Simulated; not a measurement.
# Al2O3 (R-3c): V_O, q = +1, part 3 of 3

One charge state (+1) of a vacancy in Al2O3 (R-3c), run in a cell of 80 host atoms with 1 O taken out.

Plane-wave PAW DFT, PBEsol and r2SCAN; relaxation and single points of a defect supercell at fixed charge in a uniform background.

So far. Step 3 (Single point on the relaxed structure): Under PBEsol at the first k-point of a 2×2×2 shifted mesh, the highest filled state is spin up, spread over 10 of 79 atoms, and the lowest empty one, 1.37 eV above it, is spin down, spread over 11 of 79 atoms.

### Step 3. Single point on the relaxed structure (continued)

Level of this step: plane-wave PAW DFT, PBEsol; single point of a charged defect supercell on the structure relaxed with PBEsol; PAW set soft_1.

Valence density in the ac plane at fractional y = 0.278, through the centre, with atoms of Al and O within 0.45 Å of it. It is the smooth field of the valence electrons, not physical close to the nuclei.

Values in e/Å³, 13 rows by 16 columns, each cell a mean:
```
0.3 2.8 5.3 1.3 0.3 1.0 1.5 0.5 0.3 2.8 5.2 1.2 0.3 1.0 1.4 0.4
0.2 0.2 0.7 0.7 0.2 0.1 0.3 0.2 0.2 0.2 0.7 0.7 0.2 0.1 0.3 0.2
0.5 0.4 0.1 0.1 0.1 0.1 0.2 0.3 0.5 0.4 0.1 0.1 0.1 0.1 0.2 0.3
0.4 0.8 0.3 0.1 0.1 0.1 0.2 0.2 0.5 0.8 0.4 0.1 0.1 0.1 0.2 0.2
0.1 0.2 0.2 0.2 0.2 0.1 0.1 0.1 0.1 0.2 0.3 0.2 0.2 0.1 0.1 0.1
0.4 1.0 0.5 0.2 0.6 1.4 0.6 0.1 0.1 0.1 0.1 0.2 0.7 1.4 0.5 0.2
0.6 4.2 4.5 0.7 0.4 2.1 2.1 0.4 0.1 0.1 0.1 0.1 0.5 2.2 2.0 0.4
0.2 0.9 2.8 1.2 0.2 0.3 0.6 0.3 0.1 0.1 0.1 0.1 0.2 0.4 0.6 0.3
0.3 0.2 0.2 0.2 0.2 0.1 0.2 0.2 0.3 0.2 0.1 0.1 0.1 0.1 0.1 0.2
0.6 0.8 0.2 0.1 0.1 0.1 0.2 0.2 0.6 0.7 0.2 0.1 0.1 0.2 0.2 0.3
0.2 0.5 0.4 0.1 0.1 0.1 0.1 0.2 0.2 0.5 0.3 0.1 0.1 0.1 0.1 0.2
0.2 0.3 0.2 0.2 0.4 0.4 0.2 0.1 0.2 0.3 0.2 0.2 0.4 0.4 0.2 0.1
0.6 2.7 1.8 0.3 0.6 2.4 1.4 0.3 0.7 2.8 1.8 0.3 0.7 2.5 1.4 0.3
```
Columns run along a (10.3 Å), rows up along c (10.3 Å). Atoms in or near the plane, at fractional coordinates: Al at (0.32, 0.32), O at (0.38, 0.03), O at (0.12, 0.47), Al at (0.32, 0.82), O at (0.38, 0.53), O at (0.13, 0.97), Al at (0.83, 0.32), O at (0.87, 0.03), Al at (0.82, 0.83), O at (0.87, 0.53), O at (0.62, 0.97).

### Step 4. Single point, r2SCAN

r2SCAN on the same structure is run to see how far the result rests on the functional, though not on the errors that semilocal functionals share; the sampling changes too, to one point at (¼, ¼, ¼), so differences hold both changes.

The sampling is now one point at (¼, ¼, ¼).

The input, qp1_M1.r2scan/input.yaml:

```yaml
crystal:
  checkpoint: "../qp1_M1.relax.run"
  host: checkpoint
total_charge: 1
basis:
  ecutwfc: 500
  xc_grid: 2
hamiltonian:
  xc: r2scan
  pseudopotentials: { kind: paw, paw: { folder: soft_1 } }
kpoints:
  mp_grid: { grid: [1, 1, 1], shift: [0.25, 0.25, 0.25] }
magnetization:
  spin_polarized: true
  initial_magnetization: 1
  spin_locking: { lock_magnetization: hard }
scf:
  occupations: { method: fermi_dirac, width: 0.01 }
  max_iter: 100
output:
  forces: true
  eigenvalues: true
  charged_corrections:
    epsilon: [3.29, 3.29, 3.26]
    static_epsilon: [9.66, 9.66, 11.75]
    defect_position: [0.625, 0.277916, 0.472084]
checkpoint:
  write: "../qp1_M1.r2scan.run"
  compress: false
  write_wavefunctions: false
  write_every: 100000
```

Started as:

```sh
$ dft run input.yaml --threads 4 --pin off --max-ram 7536MiB --backend cpu --events-out ev --progress --plain --runs-dir out
```

Numbers of over 12 decimals in the logs are rounded to 6 here.

The log of the run:

```text
[...]
Warning: This run holds its total moment fixed (magnetization.spin_locking.lock_magnetization: hard) and mixes its density by anderson or broyden (scf.mixing.algorithm, typed or taken by auto). [...]
[...]
Crystal: 79 atoms, lattice volume = 684.717 Å³
Basis set: ecut = 500 eV, 17407 PW (Γ), exchange–correlation on 150×150×150 points (8 copies of the dense FFT grid, shifted against one another)
Bands: 268, of which v1, the nominal top of the filled ones, is band 189 counted from 1 (188 counted from 0)
Symmetry: 1 space group operations
[...]
k-points: 1
[...]
Starting moments: Σ|m| = 1 μB on 79 of 79 sites
[...]
E sigma→0 (E₀):  -44162.228965 eV
Fermi energy:    10.541064 (↑ 11.986734, ↓ 9.277881) eV
[...]
--- Forces (eV/Å), atoms counted from 1 ---
  atom   1  Al    -0.00235314     0.00317914     0.01392674
  atom   2  Al    -0.08065919     0.00583092    -0.07900666
  [... 13 atoms left out ...]
  atom  16  O     -0.01540443    -0.02245498    -0.00250430
  [... 1 atom left out ...]
  atom  18  O      0.03210955    -0.02556977     0.01863789
  [... 22 atoms left out ...]
  atom  41  Al     0.03752710     0.07665502     0.08137492
  [... 3 atoms left out ...]
  atom  45  O     -0.04195381    -0.01790590    -0.00195036
  [... 6 atoms left out ...]
  atom  52  Al     0.01816299    -0.03773725     0.00202108
  atom  53  Al     0.02019512    -0.03854634    -0.00151553
  [... 2 atoms left out ...]
  atom  56  O      0.03787399     0.02950012     0.00115379
  atom  57  O      0.00323634    -0.04091266    -0.02348426
  [... 21 atoms left out ...]
  atom  79  O      0.02663144     0.00501031     0.00318353
  max |Σ_I F_I| component: 1.79e-3 eV/Å
[...]
--- Band table (eV) ---
[...]
[key lines of the parts left out:]
SCF converged after 13 iterations
Magnetization: 1.0000 μB (189.0000 up, 188.0000 down)
Free energy (F): -44162.228965 eV
```

The job ended after 64 s (4 threads of Arm Neoverse V1, shared host; peak memory 2.8 GiB).

Under r2SCAN at one point at (¼, ¼, ¼) the largest force component on this structure is 0.08 eV/Å. Filled and empty levels lie 1.98 eV apart, against 1.37 eV under PBEsol at the same k-points.

The atoms' spheres hold 0.29 of the 1 μB, none over 0.03 μB.

### Step 5. Summary of results

- charge: +1
- total moment: 1.00 μB, locked in the input
- energy gained in the first finished relaxation of this state as set up: 2.45 eV, from the randomly displaced start
- largest displacement from the ideal sites (PBEsol): 0.11 Å
- atoms nearest to the centre (PBEsol): Al 1.97, Al 1.98, Al 2.07, Al 2.08, O 2.46, O 2.47 Å
- correction by place-levels, image charge and alignment (PBEsol): 0.09 eV
- highest filled state at the first k-point: spin up, spread over 10 of 79 atoms
- lowest empty state at the first k-point: 1.37 eV above it, spin down, spread over 11 of 79 atoms
- largest contact hyperfine coupling: 157 MHz (27Al, Al41)

At charge +1 the cell relaxes by 2.45 eV from its start (a figure that depends in part on that start) in its first finished relaxation; after the last one (PBEsol) atoms stand up to 0.11 Å from the ideal sites; at the first k-point the highest filled state is spread over 10 of 79 atoms and the lowest empty one lies 1.37 eV above it. place-levels (PBEsol) holds charge +1 at 1 μB, and puts (+2/+1) at 2.34 eV and (+1/0) at 2.81 eV above the valence top, with a gap of 6.04 eV. The energy fell by 2.454 eV from the randomly displaced start; against the sites as typed, Al2 ends farthest off, by 0.11 Å, once the mean shift is taken out. Against a neutral run at the same places, place-levels reads the difference in charge as narrow (0.92 Å where it is widest against the cell, wide from 1.36 Å); the carrier so read can be that of either run. Limits: PBEsol makes the gap too small and tends to spread out bound carriers.

[Logs are printed without paths, hosts, clocks, repeated set-up lines and the standing remarks that a program may print on its own settings, such as how far it seeks lower states.]

[Hosts, paths, dates, database ids (printed as entryN), source tags and the programs' standing remarks are cut or masked in the printed files.]

[A defect's name tells the site on which it was built; relaxed atoms can leave that site.]

[For some hosts the program warned that the k-mesh of the response run may be too coarse for force constants and the static dielectric constant; such warnings are not shown here.]
